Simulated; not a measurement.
# What YbH3 (Fm-3m) distorts into

Which phase does YbH3 (Fm-3m) fall into along its unstable mode, and how much energy does it gain?

Program: an electronic-structure code. Level of theory: DFT PBE, scalar-relativistic, plane waves, PAW. Results are calculated unless marked as measured.

## 1. Starting point

Symmetry: Fm-3m, No. 225, cubic system. Conventional cell: a = 5.073 Å, b = 5.073 Å, c = 5.073 Å, α = 90.00°, β = 90.00°, γ = 90.00°. Nearest to Yb lie 14 H at 2.20 to 2.54 Å. Nearest to H lie 4 H at 2.20 Å and 4 Yb at 2.20 Å. Nearest to H lie 8 H at 2.20 Å and 6 Yb at 2.54 Å. Farther neighbours are not listed.

## 2. The dispersion

The cell comes from relaxations at this level that are not shown. Stability and thermal properties need the whole zone. Linear response on a 4×4×4 q mesh gives force constants as far as a supercell of that size would.

input.yaml

```yaml
crystal:
  lattice:
    - [0.0, 2.5362794435, 2.5362794435]
    - [2.5362794435, 0.0, 2.5362794435]
    - [2.5362794435, 2.5362794435, 0.0]
  atoms:
    - { symbol: Yb, position: [0.0, 0.0, 0.0] }
    - { symbol: H, position: [0.75, 0.75, 0.75] }
    - { symbol: H, position: [0.25, 0.25, 0.25] }
    - { symbol: H, position: [0.5, 0.5, 0.5] }
kpoints:
  mp_grid: { grid: [16, 16, 16] }
hamiltonian:
  xc: pbe
scf:
  occupations: { method: methfessel_paxton, width: 0.2 }
output:
  eigenvalues: true
phonons:
  method: dfpt
  qmesh: [4, 4, 4]
  temperatures: { t_max: 1000, t_step: 50 }
  qpath:
    path:
      - [[0.0, 0.0, 0.0], [0.5, 0.0, 0.5], [0.625, 0.25, 0.625]]
      - [[0.375, 0.375, 0.75], [0.0, 0.0, 0.0], [0.5, 0.5, 0.5], [0.5, 0.25, 0.75], [0.5, 0.0, 0.5]]
    npoints: 10
```

Launch:

```bash
$ dft run input.yaml --threads 8 --pin off --max-ram 14336MiB --backend cpu --events-out ev --progress --plain --runs-dir out
```

Numbers of over 12 decimals in the logs are rounded to 6 here.

What it wrote:

```text
Engine: dft, x86_64-unknown-linux-gnu
Pseudopotentials: kind: paw
Pseudopotential: Yb, paw, valence charge 24, recommended cutoff 420 eV (normal), Yb.paw
Pseudopotential: H, paw, valence charge 1, recommended cutoff 420 eV (normal), H.paw
Functional definition: PBE
  parameter kappa = 0.804
  parameter beta = 0.066725
  exchange = pbe_x(kappa = kappa, mu = beta*pi^2/3)
  correlation = pbe_c(beta = beta)
Crystal: 4 atoms, lattice volume = 32.630 Å³
Basis set: ecut = 420 eV, 609 PW (Γ), exchange–correlation on 48×48×48 points (8 copies of the dense FFT grid, shifted against one another)
Bands: 18, of which v1, the nominal top of the filled ones, is band 14 counted from 1 (13 counted from 0)
Symmetry: 48 space group operations
k-points: 145 of 4096
Non-local potential: Yb, projectors of the file, l = 0: 3, l = 1: 2, l = 2: 2, l = 3: 3
Non-local potential: H, projectors of the file, l = 0: 2, l = 1: 1
PAW form: soft (Blöchl's): semilocal exchange-correlation on the pseudo side does not see the compensation charge
PAW one-centre angular grid: Yb, 590 points (default); XC on 64 Gauss nodes
PAW one-centre angular grid: H, 110 points (default); XC on 64 Gauss nodes
Initial density: superposition of atomic densities (chi_scale 0.1, normalization cell)
Initial wavefunctions: pseudopotential atomic-orbital guess
Functional: x = pbe(κ = 0.804, μ = 0.219515), c = pbe(β = 0.066725)
SCF iter   1: F=—  HF=-13845.807438 eV  |F-HF|=—  |Δ(HF+E_count)|=         —  Δρ=1.77e-1  dr2=9.62e0  ethr=3.10e-3  ⟨swp⟩=5.0  Hψ=12338  notcnv=0
preconditioner: auto → Kerker (q_TF=auto, 2.644 Å⁻¹)  [metal: Δε(μ)=0.005 eV  Ē_g=10.947 eV  σ=0.200 eV  W_gap=0.02  n_scr=14 (ndim 8)  ℏωp=32.5 eV  f_vac=0.000  D(μ)=15.70/eV (n_scr^D=458)]
SCF iter   2: F=—  HF=-13844.632922 eV  |F-HF|=—  |Δ(HF+E_count)|=    1.17e0  S|Δr|=    0.00e0  Δρ=8.90e-2  dr2=2.64e0  ethr=3.10e-3  ⟨swp⟩=3.0  Hψ=5874  notcnv=0
SCF iter   3: F=—  HF=-13844.160662 eV  |F-HF|=—  |Δ(HF+E_count)|=   4.72e-1  S|Δr|=    0.00e0  Δρ=1.74e-2  dr2=1.15e-1  ethr=3.10e-3  ⟨swp⟩=2.4  Hψ=5281  notcnv=0  defer=6
SCF iter   4: F=—  HF=-13844.150286 eV  |F-HF|=—  |Δ(HF+E_count)|=   1.04e-2  S|Δr|=    0.00e0  Δρ=7.98e-3  dr2=8.24e-3  ethr=4.25e-4  ⟨swp⟩=2.2  Hψ=5286  notcnv=0  defer=7
SCF iter   5: F=—  HF=-13844.159416 eV  |F-HF|=—  |Δ(HF+E_count)|=   9.13e-3  S|Δr|=    0.00e0  Δρ=2.83e-3  dr2=1.46e-3  ethr=3.05e-5  ⟨swp⟩=2.0  Hψ=4449  notcnv=0  defer=13
SCF iter   6: F=—  HF=-13844.158850 eV  |F-HF|=—  |Δ(HF+E_count)|=   5.66e-4  S|Δr|=    0.00e0  Δρ=6.28e-4  dr2=7.51e-5  ethr=5.42e-6  ⟨swp⟩=2.0  Hψ=4534  notcnv=0  defer=13
SCF iter   7: F=—  HF=-13844.158942 eV  |F-HF|=—  |Δ(HF+E_count)|=   9.15e-5  S|Δr|=    0.00e0  Δρ=4.51e-4  dr2=5.65e-5  ethr=2.78e-7  ⟨swp⟩=2.9  Hψ=4881  notcnv=0  defer=13
SCF iter   8: F=—  HF=-13844.158933 eV  |F-HF|=—  |Δ(HF+E_count)|=   9.01e-6  S|Δr|=    0.00e0  Δρ=9.81e-5  dr2=2.62e-6  ethr=2.09e-7  ⟨swp⟩=2.2  Hψ=4082  notcnv=0  defer=13
SCF iter   9: F=—  HF=-13844.158932 eV  |F-HF|=—  |Δ(HF+E_count)|=   2.43e-8  S|Δr|=    0.00e0  Δρ=3.46e-5  dr2=3.34e-7  ethr=9.71e-9  ⟨swp⟩=2.7  Hψ=4903  notcnv=0  defer=13
SCF iter  10: F=—  HF=-13844.158932 eV  |F-HF|=—  |Δ(HF+E_count)|=   4.16e-8  S|Δr|=    0.00e0  Δρ=2.96e-6  dr2=1.54e-9  ethr=1.24e-9  ⟨swp⟩=2.1  Hψ=3962  notcnv=0  defer=13
SCF iter  11: F=—  HF=-13844.158932 eV  |F-HF|=—  |Δ(HF+E_count)|=  7.86e-10  S|Δr|=    0.00e0  Δρ=5.41e-7  dr2=6.15e-11  ethr=5.69e-12  ⟨swp⟩=2.3  Hψ=4798  notcnv=0  defer=13
SCF iter  12: F=-13844.158932 eV  HF=-13844.158932 eV  |F-HF|=1.82e-12  |Δ(HF+E_count)|=  1.82e-11  S|Δr|=    0.00e0  Δρ=7.07e-8  dr2=1.06e-12  ethr=1.00e-12  ⟨swp⟩=9.0  Hψ=16775  notcnv=0
the search or the solves at the SCF's close seem to have found levels that the self-consistency loop had missed (the run counts 1). By its estimate they hold under 1e-12 electrons; where the run keeps them, the occupations were computed again with them
SCF 1 converged in 12 iterations: F = -13844.158932 eV  dr2 = 1.06e-12
  greatest PAW one-centre occupation: 1.008 electrons in one spin orbital (limit 2), on the Yb atom at site 0 (counted from 0), in its partial waves of l = 3
phonons: the bands overlap, so this run is a metal and interpolates without the dipole-dipole term. If the crystal is really an insulator or semiconductor, its LO-TO splitting is missing
NSCF: frozen V_eff on 145 k-points
NSCF: frozen V_eff on 349 k-points
DFPT response loops at q = (0, 0, 0) (fractional): preconditioner auto → Kerker (q_TF=auto, 2.644 Å⁻¹) (partly filled bands, converged f_vac=0.000); β = 1.00, the filter's whole step (`scf.mixing.beta` (0.50) is not read by the response loops under this deck's `scf.mixing.preconditioner`; to damp them name `kerker` or `kerker_dos`, under which they read `scf.mixing.beta`, and type it under 1.00, their step now; both keys bind the ground state too); Broyden in place of MSR1
NSCF: frozen V_eff on 4352 k-points
DFPT response loops at q = (0, 0, 0.25) (fractional): mixed as the last ones told, above
NSCF: frozen V_eff on 2196 k-points
DFPT response loops at q = (0, 0, -0.5) (fractional): mixed as the last ones told, above
NSCF: frozen V_eff on 2320 k-points
DFPT response loops at q = (0, 0.25, 0.25) (fractional): mixed as the last ones told, above
NSCF: frozen V_eff on 8192 k-points
DFPT response loops at q = (0, 0.25, -0.5) (fractional): mixed as the last ones told, above
NSCF: frozen V_eff on 4352 k-points
DFPT response loops at q = (0, 0.25, -0.25) (fractional): mixed as the last ones told, above
NSCF: frozen V_eff on 1242 k-points
DFPT response loops at q = (0, -0.5, -0.5) (fractional): mixed as the last ones told, above
NSCF: frozen V_eff on 2320 k-points
DFPT response loops at q = (0.25, -0.5, -0.25) (fractional): mixed as the last ones told, above
SCF converged after 12 iterations
Stability not checked: this state was not tested for a lower state beside it, because cold or Methfessel-Paxton smearing, or corrected tetrahedra, fill the levels in a way that the test cannot read (fill_not_monotonic; see scf.lower_state_search)
Free energy (F): -13844.158932 eV
Harris-Foulkes:  -13844.158932 eV  (|F-HF|=1.82e-12)
Internal energy: -13844.264536 eV  (E = F + TS)
E sigma→0 (E₀):  -13844.185333 eV
Entropy (-TS):   0.105603 eV (26.401 meV/atom)
Fermi energy:    12.003091 eV
--- Per-component energies (eV) ---
  E_band       = 57.900439
  E_kinetic    = 405.864373
  E_local      = -5799.506568  (includes V_loc(G=0)·N_el)
  E_nonlocal   = 532.401672
  E_hartree    = 2515.592763
  E_xc         = -196.136294
  E_vxc        = -246.064763  (∫ρ·V_xc dr)
  E_paw        = -7343.414611  (= ΣΔE_a)
  E_vpaw       = 134.023866  (= ΣTr[D̂ρ^β])
  E_aug_tail   = -0.003638  (compensation charges beyond the density's cutoff)
  E_ewald      = -3959.062233
  E_smearing   = 0.105603  (= −TS)
  E_closure    = -0.000000  (closes the sum)
  Σ components = -13844.158932   (vs F -13844.158932, Δ=0.00e0)
--- Band table (eV; the first three rows and the last of 145) ---
  k-point 0: bands = [... 10 lower, 11.7809, 11.7809, 13.4745, 14.7887, 15.1698, 15.1698, 15.1698, 18.0880]
  k-point 1: bands = [... 10 lower, 11.7748, 11.7810, 13.1303, 14.6729, 15.2231, 15.2231, 15.6974, 17.9817]
  k-point 2: bands = [... 10 lower, 11.7588, 11.7815, 12.6075, 14.3741, 15.3546, 15.3546, 16.7834, 17.7546]
  k-point 144: bands = [... 10 lower, 11.7522, 11.7664, 11.7849, 11.7849, 15.0570, 20.1137, 20.1137, 20.1999]
--- Phonons (Γ-DFPT): 3 representative perturbations + reference (Σ response iterations 9) ---
  ASR residual: 6.598e-6 → 0.000e0 eV/Å²; symmetrization residual: 8.704e-8 eV/Å²
  ASR residual per site (eV/Å²): 6.60e-6 6.41e-6 6.41e-6 2.03e-6
  Γ frequencies (cm⁻¹): 0.00 0.00 0.00 530.19 530.19 530.19 1028.71 1028.71 1028.71 1104.48 1104.48 1104.48
--- Phonons (arbitrary-q DFPT): 8 irreducible q on the 4×4×4 mesh ---
  q = [0.0000, 0.0000, 0.0000] (star 1, of the zone-centre solve; hermiticity 2.74e-8, symmetrization 4.02e-12): -0.00 0.00 0.00 530.19 530.19 530.19 1028.71 1028.71 1028.71 1104.48 1104.48 1104.48
  q = [0.0000, 0.0000, 0.2500] (star 8, 3 solved perturbations on 2176 of 4096 k-point pairs; hermiticity 7.26e-8, symmetrization 2.96e-8): 63.74 63.74 107.85 454.33 553.77 553.77 1019.03 1023.44 1023.44 1057.71 1094.20 1094.20
  q = [0.0000, 0.0000, -0.5000] (star 4, 3 solved perturbations on 1098 of 4096 k-point pairs; hermiticity 4.09e-6, symmetrization 2.01e-6): 87.44 87.44 143.53 375.19 594.87 594.87 959.69 1012.47 1012.47 1075.34 1095.69 1095.69
  q = [0.0000, 0.2500, 0.2500] (star 6, 6 solved perturbations in 5424 linear systems a pass and spin channel, the states on 1160 of 4096 k-point pairs; hermiticity 4.99e-8, symmetrization 3.55e-9): 81.12 81.12 105.14 487.11 514.37 514.37 1010.63 1010.63 1035.83 1035.93 1090.52 1090.52
  q = [0.0000, 0.2500, -0.5000] (star 24, 6 solved perturbations in 18816 linear systems a pass and spin channel, the states on 4096 of 4096 k-point pairs; hermiticity 1.11e-7, symmetrization 5.26e-8): 78.11 87.69 128.65 374.37 505.98 560.84 977.41 1018.93 1019.43 1035.97 1076.62 1086.53
  q = [0.0000, 0.2500, -0.2500] (star 12, 6 solved perturbations in 10008 linear systems a pass and spin channel, the states on 2176 of 4096 k-point pairs; hermiticity 2.36e-6, symmetrization 1.18e-6): 76.24 97.44 127.10 451.35 476.29 586.86 995.52 1024.42 1039.04 1042.94 1066.49 1072.58
  q = [0.0000, -0.5000, -0.5000] (star 3, 6 solved perturbations in 2910 linear systems a pass and spin channel, the states on 621 of 4096 k-point pairs; hermiticity 2.29e-7, symmetrization 1.15e-7): -124.46 83.77 83.77 249.37 533.12 533.12 954.15 1040.79 1040.79 1048.08 1048.08 1069.17
  q = [0.2500, -0.5000, -0.2500] (star 6, 6 solved perturbations in 5247 linear systems a pass and spin channel, the states on 1160 of 4096 k-point pairs; hermiticity 1.95e-6, symmetrization 9.35e-7): 77.16 77.16 105.47 380.64 380.64 571.07 974.83 994.60 1017.73 1042.06 1042.06 1111.23
  sum rule: each row above includes the acoustic sum rule's correction from the zone centre's row sums; it moved no ω² by more than (1.31 cm⁻¹)²
  mesh force constants: q→R imaginary residual 1.66e-18; ASR residual 6.598e-6 → 0.000e0 eV/Å²; symmetrization residual 3.553e-15 eV/Å²
  interpolated dispersion: 62 rows × 12 modes
  density of states and harmonic sums: on the 24×24×24 q-mesh, interpolated from the force constants of a 4×4×4 supercell (no non-analytic term)
  largest difference from the sums on the solved wave vectors: F 1.35e-2 eV, S 1.68e-5 and C_V 4.05e-6 eV/K
  zero-point energy: 0.494827 eV/cell   skipped modes (ω ≤ 0): 31, of them read as no rigid motion or as one in doubt: 28 (5.534e-2 modes/cell left out, lowest -124.46 cm⁻¹)   left out of the sums: 4.63e-3 of the cell's modes: C_V's classical limit lies that fraction below 3 k_B per atom; for a crystal, a wire or a layer, F and S can be off by more, and a phonons.interpolated_qmesh denser along its periods is the remedy for the sampling
```

The job ended after 6.8 min (8 threads of Intel Xeon Platinum 8259CL at 2.50GHz (Skylake/Cascade Lake), shared host; peak memory 5.9 GiB; 49 min of CPU time).

This step gave:

```yaml
volume_per_atom: 8.158 Å³
gap_on_the_k_mesh: 0 eV
sum_rule_residual_before_enforcement: 6.60e-6 eV/Å²
lowest_frequency_on_the_path: -124.5 cm⁻¹
point_group: m-3m
highest_frequency_on_the_path_or_at_a_solved_wavevector: 1111 cm⁻¹
highest_optical_mode_at_the_zone_centre_no_lo_to_term: 1104 cm⁻¹
lowest_optical_zone_centre_mode: 530.2 cm⁻¹
lowest_mode_on_the_q_mesh_acoustic_modes_at_gamma_apart: -124.5 cm⁻¹
```

Frequencies (cm⁻¹) solved at each irreducible wavevector; negative means imaginary. Frequencies by wavevector, by row:

```tsv
q in reciprocal lattice units	star	mode 1	mode 2	mode 3	mode 4	mode 10	mode 11	mode 12
0 0 0	1	0	0	0	530.2	1104	1104	1104
0 0 0.25	8	63.7	63.7	107.8	454.3	1058	1094	1094
0 0 -0.5	4	87.4	87.4	143.5	375.2	1075	1096	1096
0 0.25 0.25	6	81.1	81.1	105.1	487.1	1036	1090	1090
0 0.25 -0.5	24	78.1	87.7	128.7	374.4	1036	1077	1086
0 0.25 -0.25	12	76.2	97.4	127.1	451.4	1043	1066	1073
0 -0.5 -0.5	3	-124.5	83.8	83.8	249.4	1048	1048	1069
0.25 -0.5 -0.25	6	77.2	77.2	105.5	380.6	1042	1042	1111
```

Interpolated from a 4×4×4 q mesh. The phonon branches at the labelled points (cm⁻¹):

```tsv
point	branch 1	branch 2	branch 3	branch 4	branch 9	branch 10	branch 11	branch 12
Γ	0	0	0	530	1029	1104	1104	1104
halfway	81	81	105	487	1036	1036	1090	1090
X	-124	84	84	249	1041	1048	1048	1069
halfway	-94	84	93	265	1035	1042	1048	1088
U	51	84	113	318	1020	1046	1047	1100
jump to K	51	84	113	318	1020	1046	1047	1100
halfway	65	88	116	486	1037	1052	1079	1081
Γ	0	0	0	530	1029	1104	1104	1104
halfway	64	64	108	454	1023	1058	1094	1094
L	87	87	144	375	1012	1075	1096	1096
halfway	85	90	134	380	1025	1045	1074	1093
W	77	77	106	381	1018	1042	1042	1111
halfway	-66	86	96	282	1031	1041	1046	1097
X	-124	84	84	249	1041	1048	1048	1069
```

Symmetry leaves 8 wavevectors to solve. The lowest mode among them, the acoustic zeros apart, lies at q = (0, -0.5, -0.5) and is imaginary, 124.5i cm⁻¹, so the energy falls along it.

## 3. The mode frozen in, largest atomic shift 0 Å

The mode followed lies at q = (0, -0.5, -0.5) with frequency 124.5i cm⁻¹, the softest among the wavevectors solved. At small amplitude the distorted cell has space group no. 129 by a symmetry search on the positions. The undistorted cell that holds it gives the zero of energy on the same k mesh.

System of this step: YbH3. It takes space group Fm-3m (No. 225, cubic). The conventional cell has a = 5.073 Å, b = 5.073 Å, c = 5.073 Å, α = 90.00°, β = 90.00°, γ = 90.00°. Nearest to Yb lie 14 H at 2.20 to 2.54 Å. Nearest to H lie 4 H at 2.20 Å and 4 Yb at 2.20 Å. Nearest to H lie 8 H at 2.20 Å and 6 Yb at 2.54 Å. Farther neighbours are not listed.

input.yaml

```yaml
crystal:
  lattice:
    - [0.0, -2.5362794435, -2.5362794435]
    - [0.0, 2.5362794435, -2.5362794435]
    - [5.0725588869, 0.0, 0.0]
  atoms:
    - { symbol: Yb, position: [0.0, 0.0, 0.0] }
    - { symbol: Yb, position: [0.5, 0.5, 0.5] }
    - { symbol: H, position: [0.0, 0.5, 0.25] }
    - { symbol: H, position: [0.5, 0.0, 0.75] }
    - { symbol: H, position: [0.0, 0.5, 0.75] }
    - { symbol: H, position: [0.5, 0.0, 0.25] }
    - { symbol: H, position: [0.5, 0.5, 0.0] }
    - { symbol: H, position: [0.0, 0.0, 0.5] }
kpoints:
  mp_grid: { grid: [10, 10, 8] }
hamiltonian:
  xc: pbe
scf:
  occupations: { method: methfessel_paxton, width: 0.2 }
output:
  forces: true
  stress: true
  eigenvalues: true
```

What it wrote:

```text
[...]
Crystal: 8 atoms, lattice volume = 65.261 Å³
Basis set: ecut = 420 eV, 1245 PW (Γ), exchange–correlation on 48×48×72 points (8 copies of the dense FFT grid, shifted against one another)
Bands: 35, of which v1, the nominal top of the filled ones, is band 27 counted from 1 (26 counted from 0)
Symmetry: 32 space group operations
[...]
k-points: 105 of 800
[...]
k-point 0: bands = [... 23 lower, 11.7805, 11.7805, 11.8692, 13.4744, 14.7889, 15.1697, 15.1698, 15.1698, ... 4 higher]
  k-point 1: bands = [... 23 lower, 11.7747, 11.7760, 11.8848, 13.0474, 14.6306, 15.2386, 15.2386, 15.8341, ... 4 higher]
  k-point 2: bands = [... 23 lower, 11.7635, 11.7866, 11.9418, 12.4837, 14.0655, 15.4456, 15.4456, 17.1100, ... 4 higher]
  k-point 104: bands = [... 23 lower, 11.7660, 11.7844, 11.7844, 11.7844, 11.7844, 15.0570, 15.0570, 20.1137, ... 4 higher]
[key lines of the parts left out:]
SCF converged after 11 iterations
Free energy (F): -27688.317611 eV
Fermi energy:    12.003045 eV
P = ⅓ Tr σ = 0.0013 GPa (0.013 kbar)
```

Wall time 2.2 s (8 threads); peak memory 0.58 GiB.

This step gave:

| Item | Value |
| --- | --- |
| pressure | 0.001290 GPa |
| energy from the undistorted cell | 0 meV/atom |

The run ends at a pressure of 0.00 GPa.

## 4. The mode frozen in, largest atomic shift 0.14 Å

The atoms are moved along the unstable eigenvector, the largest shift by 0.14 Å, with the cell fixed.

input.yaml, the sections that differ from step 3:

```yaml
crystal:
  lattice:
    - [0.0, -2.5362794435, -2.5362794435]
    - [0.0, 2.5362794435, -2.5362794435]
    - [5.0725588869, 0.0, 0.0]
  atoms:
    - { symbol: Yb, position: [0.0, 0.0, 0.0023217961] }
    - { symbol: Yb, position: [0.5, 0.5, 0.4976782039] }
    - { symbol: H, position: [0.0, 0.5, 0.25] }
    - { symbol: H, position: [0.5, 0.0, 0.75] }
    - { symbol: H, position: [0.0, 0.5, 0.75] }
    - { symbol: H, position: [0.5, 0.0, 0.25] }
    - { symbol: H, position: [0.5, 0.5, 0.0275994825] }
    - { symbol: H, position: [0.0, 0.0, 0.4724005175] }
# kpoints, hamiltonian, scf, output: as in step 3
```

What it wrote:

```text
[...]
Crystal: 8 atoms, lattice volume = 65.261 Å³
Basis set: ecut = 420 eV, 1245 PW (Γ), exchange–correlation on 48×48×72 points (8 copies of the dense FFT grid, shifted against one another)
Bands: 35, of which v1, the nominal top of the filled ones, is band 27 counted from 1 (26 counted from 0)
Symmetry: 16 space group operations
[...]
k-points: 105 of 800
[...]
k-point 0: bands = [... 23 lower, 11.7930, 11.7930, 11.8721, 13.4774, 14.8776, 15.1596, 15.1596, 15.1723, ... 4 higher]
  k-point 1: bands = [... 23 lower, 11.7871, 11.7884, 11.8886, 13.0521, 14.7347, 15.2285, 15.2285, 15.8357, ... 4 higher]
  k-point 2: bands = [... 23 lower, 11.7759, 11.7977, 11.9451, 12.4911, 14.2012, 15.4353, 15.4353, 17.1107, ... 4 higher]
  k-point 104: bands = [... 23 lower, 11.7808, 11.7977, 11.7977, 11.7978, 11.7978, 15.0201, 15.0201, 20.0688, ... 4 higher]
[key lines of the parts left out:]
SCF converged after 13 iterations
Free energy (F): -27688.318165 eV
Fermi energy:    12.012413 eV
P = ⅓ Tr σ = 0.2515 GPa (2.515 kbar)
```

It took 2.8 s on 8 threads; peak memory 0.58 GiB; 19 s of CPU time.

Numbers from this step:

* pressure: 0.2515 GPa
* energy from the undistorted cell: -0.114 meV/atom

The energy, extrapolated to zero smearing, is -0.11 meV/atom against the undistorted cell.

The run ends at a pressure of 0.25 GPa, with forces up to 0.094 eV/Å.

## 5. Energy along the mode, all amplitudes (two of the runs are shown above)

An imaginary frequency means negative curvature, so the energy should fall and then rise again as anharmonic terms take over.

This step gave:

```yaml
depth_at_the_lowest_point_sampled: 0.114 meV/atom
largest_atomic_shift_at_that_point: 0.14 Å
```

Energy from the parent against largest atomic shift:

```tsv
largest atomic shift (Å)	energy from the parent (meV/atom)
0.000	0
0.040	-0.029
0.080	-0.096
0.140	-0.114
0.220	0.66
0.320	4.94
```

Displacement at unit largest shift by atom:

```tsv
atom	x (Å)	y (Å)	z (Å)	size
Yb1	0.08	0.00	0.00	0.08
Yb2	-0.08	0.00	0.00	0.08
H3	0.00	0.00	0.00	0.00
H4	0.00	0.00	0.00	0.00
H5	0.00	0.00	0.00	0.00
H6	0.00	0.00	0.00	0.00
H7	1.00	0.00	0.00	1.00
H8	-1.00	0.00	0.00	1.00
```

The lowest of the steps tried is at 0.14 Å, 0.114 meV/atom below the parent; the bottom of the well need not coincide with a step.

(Part 1 of 2 ends here.)

[Logs are printed without paths, hosts, clocks, repeated set-up lines and the standing remarks that a program may print on its own settings, such as how far it seeks lower states.]

[Hosts, paths, dates, database ids (printed as entryN), source tags and the programs' standing remarks are cut or masked in the printed files.]
